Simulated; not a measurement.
# AlP (F-43m): C_P, q = −1, part 2 of 2

How does the lattice of AlP (F-43m) respond to C_P at charge −1, and which states lie at the filling edge? The model is a cell of 250 host atoms with 1 P taken out and 1 C put in.

Plane-wave PAW DFT, LDA; relaxation and single points of a defect supercell at fixed charge in a uniform background.

So far: The starting structure; Relaxing the atoms, LDA.

## 3. Levels and charges at this geometry

Level of this step: plane-wave PAW DFT, LDA; single point of a charged defect supercell on the structure relaxed with LDA.

This run also reports how far each state near the gap is spread.

qm1.point/input.yaml reads:

```yaml
crystal:
  checkpoint: "../qm1.relax_smeared.run"
  host: checkpoint
total_charge: -1
basis:
  ecutwfc: 420
  xc_grid: 2
hamiltonian:
  xc: lda
kpoints:
  mp_grid: { grid: [1, 1, 1] }
scf:
  occupations: { method: fermi_dirac, width: 0.01 }
  max_iter: 100
output:
  forces: true
  eigenvalues: true
  charged_corrections:
    epsilon: 8.28
    static_epsilon: 10.4
    defect_position: [0.25, 0.65, 0.45]
  eigenstates: { localisation: true }
  populations: true
  band_densities: [{ bands: [v1, v1] }, { bands: [c1, c1] }]
  write_density: true
  write_potential: true
  volumetric_format: npy
checkpoint:
  write: "../qm1.point.run"
  compress: false
  write_wavefunctions: false
  write_every: 100000
```

The run is started by

```sh
$ dft run input.yaml --threads 8 --pin off --max-ram 18841MiB --backend cpu --events-out ev --progress --plain --runs-dir out
```

Numbers of over 12 decimals in the logs are rounded to 6 here.

The log of the run:

```text
[...]
Warning: the atoms were moved onto the symmetric positions of the space group found under crystal.symmetry.tolerance 1.0e-5 (fractional; [...]
Warning: at least one further symmetry operation maps every atom of the structure, as the run holds it, onto an atom to within 1.10e-5 (fractional), and is not used: to satisfy it, and what else the atoms miss by up to 2.00e-5, twice [...]
crystal.checkpoint: the structure is that of <dir>, a `relax` run, at its step 6: its result, under lda at a charge of -1 e; 250 atoms read, 0 with a starting moment; no density is read with it (checkpoint.read); crystal.structure_sha256 for this input is
[...]
Crystal: 250 atoms, lattice volume = 5013.590 Å³
Basis set: ecut = 420 eV, 98069 PW (Γ), exchange–correlation on 270×270×270 points (8 copies of the dense FFT grid, shifted against one another)
Bands: 750, of which v1, the nominal top of the filled ones, is band 500 counted from 1 (499 counted from 0)
Symmetry: 2 space group operations
k-points: 1
[...]
SCF iter   1: F=—  HF=-154511.098272 eV  |F-HF|=—  |Δ(HF+E_count)|=         —  Δρ=4.01e-3  dr2=7.68e-1  ethr=1.77e-3  ⟨swp⟩=8.0  Hψ=4003  notcnv=0  defer=154
[...]
SCF iter   8: F=-154510.889839 eV  HF=-154510.889839 eV  |F-HF|=8.35e-9  |Δ(HF+E_count)|=   3.93e-8  Δρ=4.70e-7  dr2=2.05e-8  ethr=1.00e-11  ⟨swp⟩=28.0  Hψ=10287  notcnv=0
SCF 1 converged in 8 iterations: F = -154510.889839 eV  dr2 = 2.05e-8
[...]
SCF converged after 8 iterations
Free energy (F): -154510.889839 eV
[...]
Internal energy: -154510.889839 eV  (E = F + TS)
E sigma→0 (E₀):  -154510.889839 eV
Fermi energy:    5.832187 eV
[...]
--- Forces (eV/Å), atoms counted from 1 ---
  atom   1  Al    -0.00010143     0.00014384     0.00009717
  atom   2  P     -0.00000372    -0.00007029     0.00001063
  [... 33 atoms left out ...]
  atom  36  P     -0.00063296     0.00104201     0.00104201
  [... 39 atoms left out ...]
  atom  76  P      0.00063856    -0.00082293     0.00076472
  [... 7 atoms left out ...]
  atom  84  P      0.00063856     0.00076472    -0.00082293
  atom  85  Al    -0.00051673    -0.00089101    -0.00089101
  atom  86  C      0.00025855    -0.00037973    -0.00037973
  atom  87  Al     0.00048150     0.00095322    -0.00055076
  [... 6 atoms left out ...]
  atom  94  P      0.00044788     0.00064987    -0.00058023
  atom  95  Al     0.00048150    -0.00055076     0.00095322
  [... 38 atoms left out ...]
  atom 134  P      0.00076371     0.00065983    -0.00077352
  atom 135  Al    -0.00069816     0.00088125     0.00088125
  [... 115 atoms left out ...]
  max |Σ_I F_I| component: 3.06e-6 eV/Å
--- Charged-cell corrections in eV (Makov–Payne, q = -1.000 e, ε = 8.280 of the electrons, 10.400 with the ions) ---
[...]
E_corr1          = +0.146740  (monopole, q²α_M/2εL)
  F Makov-Payne    = n/a  (the rows are of the electrons' constant alone; dft place-levels tells what screens the charge)
[...]
--- Band table (eV) ---
[...]
--- Löwdin populations: 250 sites ---
  site symbol       q [e]
     0     Al      2.6218
     1      P      5.3260
  [... 33 atoms left out ...]
    35      P      5.3266
  [... 39 atoms left out ...]
    75      P      5.3266
  [... 7 atoms left out ...]
    83      P      5.3266
    84     Al      2.4768
    85      C      5.1023
    86     Al      2.4768
  [... 6 atoms left out ...]
    93      P      5.3266
    94     Al      2.4768
  [... 38 atoms left out ...]
   133      P      5.3266
   134     Al      2.4768
  [... 115 atoms left out ...]
  spilling = 0.007257 (of n_electrons = 1000.000000)
--- Band densities, each state counted as filled ---
  window                                       electrons  max residual (eV)  cut levels
  bands: [v1, v1]                               2.000000             3.2e-9           1
  bands: [c1, c1]                               2.000000             4.6e-5           1
```

The job ended after 65 s (8 threads of Intel Xeon 6975P-C (Granite Rapids), shared host; peak memory 8 GiB).

Reading the cycles: dr2 is the Hartree energy of the density residual (eV), the measure of convergence; HF is the Harris–Foulkes estimate of the energy, which meets the free energy F at convergence.

States next to the filling edge at the first k-point, on the run's own zero (eigenstates.tsv). The participation number counts the atoms that a state is spread over, of 250; bands count from 0.

| spin | band | energy (eV) | occupation | participation | largest share on | share |
| --- | --- | --- | --- | --- | --- | --- |
| both | 494 | 4.736 | 2.00 | 99.8 | P78 | 0.03 |
| both | 495 | 4.736 | 2.00 | 99.8 | P136 | 0.03 |
| both | 496 | 4.736 | 2.00 | 103.1 | P128 | 0.02 |
| both | 497 | 5.013 | 2.00 | 183.4 | P76 | 0.01 |
| both | 498 | 5.013 | 2.00 | 184.0 | P36 | 0.01 |
| both | 499 | 5.013 | 2.00 | 183.3 | P88 | 0.01 |
| both | 500 | 6.654 | 0.00 | 196.1 | Al161 | 0.01 |
| both | 501 | 6.654 | 0.00 | 196.1 | Al161 | 0.01 |
| both | 502 | 6.658 | 0.00 | 176.6 | Al157 | 0.01 |
| both | 503 | 6.659 | 0.00 | 197.7 | Al109 | 0.01 |
| both | 504 | 6.659 | 0.00 | 193.5 | Al197 | 0.01 |

Under LDA at the zone centre alone, the highest filled state is spread over 183 of 250 atoms, and the lowest empty one, 1.64 eV above it, is spread over 196 of 250 atoms.

Valence electrons by atom (Löwdin), nearest atoms first, with the excess over far atoms of the same element, which can also hold differences between inequivalent host sites (the log counts sites from 0):

```csv
atom,distance from the centre (Å),electrons,excess
C86,0.00,5.102,-
Al85,1.98,2.477,-0.145
Al95,1.99,2.477,-0.145
Al135,1.99,2.477,-0.145
Al87,1.99,2.477,-0.145
P84,3.75,5.327,0.001
P36,3.75,5.327,0.001
P76,3.75,5.327,0.001
```

Smooth density of the highest filled band in the ac plane at fractional y = 0.650, through the centre, with atoms of P and C within 0.45 Å of it.

Ten steps, logarithmic in the rise over the least value, from '0' (0.01 × 1e-3 Å⁻³) to '9' (7.76 × 1e-3 Å⁻³), each cell a mean:
```
22334332211223343321112344443211223344332112
55420000134543100001355421000024554200001245
67664310135666542002466765310135676643101356
66556642135664565411466546653124665566521356
56666664313566666542245666665312456666643135
22233332112222333221222233332111222333321122
55532000245554210002456542000024554310001356
67766421246776653102466666530135666654102467
77657764236775677532467656764224675566531357
56666776424677666653235666665312456666543134
43323333222333333222343222222112322222211123
67643100135665310013567653100124565420001356
67766541146899864113567766531035666654201356
67667875325799997533567767764224666566531246
34566665421456666531245666655311345555542123
43212221134543211113454322221123432111110233
66653100246777531013577764210135666531001356
66556531246765665312567667642025665565311356
66666764224676677643467776765324566667642246
24455544211344555543124555544311234455443113
44211100124442101001345321100023443101001244
66653200135666531002467765310135666542001356
66456531135664565312466556652124664565411356
56666654213566666532256766765323566666542135
```
Columns run along a (16.0 Å, from fractional 0.00 to 0.83 of the cell), rows up along c (19.2 Å). Atoms in or near the plane, at fractional coordinates: P at (0.05, 0.05), P at (0.05, 0.25), P at (0.06, 0.45), P at (0.06, 0.65), P at (0.05, 0.85), P at (0.25, 0.05), P at (0.25, 0.26), C at (0.25, 0.45), P at (0.25, 0.65), P at (0.25, 0.85), P at (0.45, 0.05), P at (0.45, 0.26), P at (0.45, 0.45), P at (0.45, 0.65) and more.

Smooth density of the lowest empty band in the ac plane at fractional y = 0.650, through the centre, with atoms of P and C within 0.45 Å of it.

Values in units of 1e-4 Å⁻³, 13 rows by 16 columns, each cell a mean:
```
 0.4  0.6  0.9  3.1  5.3  1.5  2.6  7.8  6.1  1.8  4.6  8.4  4.3  0.7  4.1  5.0
 1.4  1.1  1.4  2.8  1.8  1.2  1.2  1.5  1.4  2.1  2.5  1.7  1.6  1.3  1.2  1.5
 2.4  2.0  1.4  4.7  2.3  1.6  4.2  8.5  3.2  2.2  1.0  0.6  1.9  1.3  6.1  8.5
 2.6  1.0  0.2  2.1  2.9  2.6  2.3  3.5  5.6  2.1  2.6  1.4  1.9  2.6  3.0  5.4
 4.7  4.6  2.7  3.9  4.6  4.4  4.0  3.9  2.2  2.6  4.8  3.3  1.7  1.4  4.4  3.9
 1.3  2.3  2.4 10.0  5.5  2.7  1.5  1.8  3.7  4.0  3.0  8.5  4.1  1.1  4.7  9.0
 4.3  3.0  2.7  3.0  2.0  2.3  2.9  2.2  4.9  2.8  2.7  1.3  3.3  0.6  1.3  2.7
 3.0  4.4  3.3  8.4  3.3  1.0  5.5  6.9  3.8  4.3  2.8  3.8  2.3  1.6  4.2  4.2
 2.5  0.5  0.9  5.5  4.7  2.7  3.5  5.5  4.3  0.7  0.7  3.0  1.9  1.9  0.7  3.4
 1.5  1.9  0.7  2.0  4.7  4.1  1.6  2.0  4.5  4.1  0.8  1.7  1.5  1.4  0.8  1.2
 0.7  1.1  1.3  5.0  3.1  2.9  3.4  2.4  4.3  2.4  2.9  5.1  1.4  1.3  0.6  0.2
 1.8  0.7  1.2  3.1  2.4  2.3  3.1  3.6  2.6  4.1  2.8  1.8  2.8  2.4  0.7  0.5
 2.2  2.7  2.4  2.0  1.3  1.9  2.9  4.1  3.6  3.2  3.1  3.3  2.9  1.0  1.4  3.1
```
Columns run along a (16.0 Å, from fractional 0.00 to 0.83 of the cell), rows up along c (19.2 Å). Atoms in or near the plane, at fractional coordinates: P at (0.05, 0.05), P at (0.05, 0.25), P at (0.06, 0.45), P at (0.06, 0.65), P at (0.05, 0.85), P at (0.25, 0.05), P at (0.25, 0.26), C at (0.25, 0.45), P at (0.25, 0.65), P at (0.25, 0.85), P at (0.45, 0.05), P at (0.45, 0.26), P at (0.45, 0.45), P at (0.45, 0.65) and more.

Electrostatic potential energy in the ac plane at fractional y = 0.650, through the centre, with atoms of P and C within 0.45 Å of it. With pseudopotentials it is smooth inside the atoms' cores, unlike the true potential.

Ten even steps from '0' (-61 eV) to '9' (9 eV), each cell a mean:
```
78999999877789999998778999999877789999998777
88999999998899999999988999999999889999999988
75578999998645799999985468999999744689999986
72003799998510048999984001699999720037999996
88655788878886468987788755689877887557988788
78999999877789999998778999999987789999998777
88999999999899999999988999999999889999999998
74358999998534799999974347999999633589999985
84101699999610048999985101589999840027999997
88866789878887668987778876789877888768988778
78999999876789999998878999999987789999999878
88899999998889999999988899999999888999999998
73136899999743699999972136999999621379999985
86201589888862269888885202699889851027998898
78887899876789999876789987899877888888998778
88999999998889999998889999999988889999999888
87789999998767999999987789999999878999999998
61015899998400269999972014899999610258999985
86322689888863248988887533689888863237998888
78998999877889999987778999999877789989998778
88999999998899999999888999999998889999999988
76689999998766899999986679999999766899999987
62004899998500158999983002799999710048999985
87534788888874358988888643689888885347888888
```
Columns run along a (16.0 Å, from fractional 0.00 to 0.83 of the cell; values clipped at the 3rd and 97th percentile), rows up along c (19.2 Å). Atoms in or near the plane, at fractional coordinates: P at (0.05, 0.05), P at (0.05, 0.25), P at (0.06, 0.45), P at (0.06, 0.65), P at (0.05, 0.85), P at (0.25, 0.05), P at (0.25, 0.26), C at (0.25, 0.45), P at (0.25, 0.65), P at (0.25, 0.85), P at (0.45, 0.05), P at (0.45, 0.26), P at (0.45, 0.45), P at (0.45, 0.65) and more.

From the caveats of place-levels on the LDA run of this state at the zone centre alone, each cut to its opening words:

- charge −1: it parts from the run at its places by a charge that spreads by about 5.7 Å along one vector (2.7 Å or more is wide), by its potential at epsilon 8.28, taken [...]
- charge −1: its only k-point is the zone centre, where a defect's energies can be off by tenths of an eV or more

## 4. Outcome

* charge: −1
* total moment: none, the run has no spin polarisation
* energy gained in the first finished relaxation of this state as set up: 6.48 eV, from the randomly displaced start
* largest displacement from the ideal sites: 0.37 Å
* neighbours of C86: Al 1.98, Al 1.98, Al 1.98, Al 1.98, P 3.75, P 3.75, P 3.75, P 3.75, P 3.75, P 3.75, P 3.75, P 3.75, P 3.75, P 3.75 Å
* move of C86 off its site: 0.00 Å
* highest filled state at the first k-point: spread over 183 of 250 atoms
* lowest empty state at the first k-point: 1.64 eV above it, spread over 196 of 250 atoms

**Reading.** At charge −1 the cell relaxes by 6.48 eV from its start (a figure that depends in part on that start) in its first finished relaxation; after the last one (LDA) atoms stand up to 0.37 Å from the ideal sites; at the first k-point the highest filled state is spread over 183 of 250 atoms and the lowest empty one lies 1.64 eV above it. place-levels (LDA) holds charge −1 at 0 μB. The energy fell by 6.483 eV from the randomly displaced start; against the sites as typed, Al85 ends farthest off, by 0.37 Å, once the mean shift is taken out. Against a neutral run at the same places, place-levels reads the difference in charge as wide (5.69 Å where it is widest against the cell, wide from 2.72 Å); the carrier so read can be that of either run. Keep in mind: LDA makes the gap too small and tends to spread out bound carriers.

[Logs are printed without paths, hosts, clocks, repeated set-up lines and the standing remarks that a program may print on its own settings, such as how far it seeks lower states.]

[Hosts, paths, dates, database ids (printed as entryN), source tags and the programs' standing remarks are cut or masked in the printed files.]

[A defect's name tells the site on which it was built; relaxed atoms can leave that site.]

[For some hosts the program warned that the k-mesh of the response run may be too coarse for force constants and the static dielectric constant; such warnings are not shown here.]
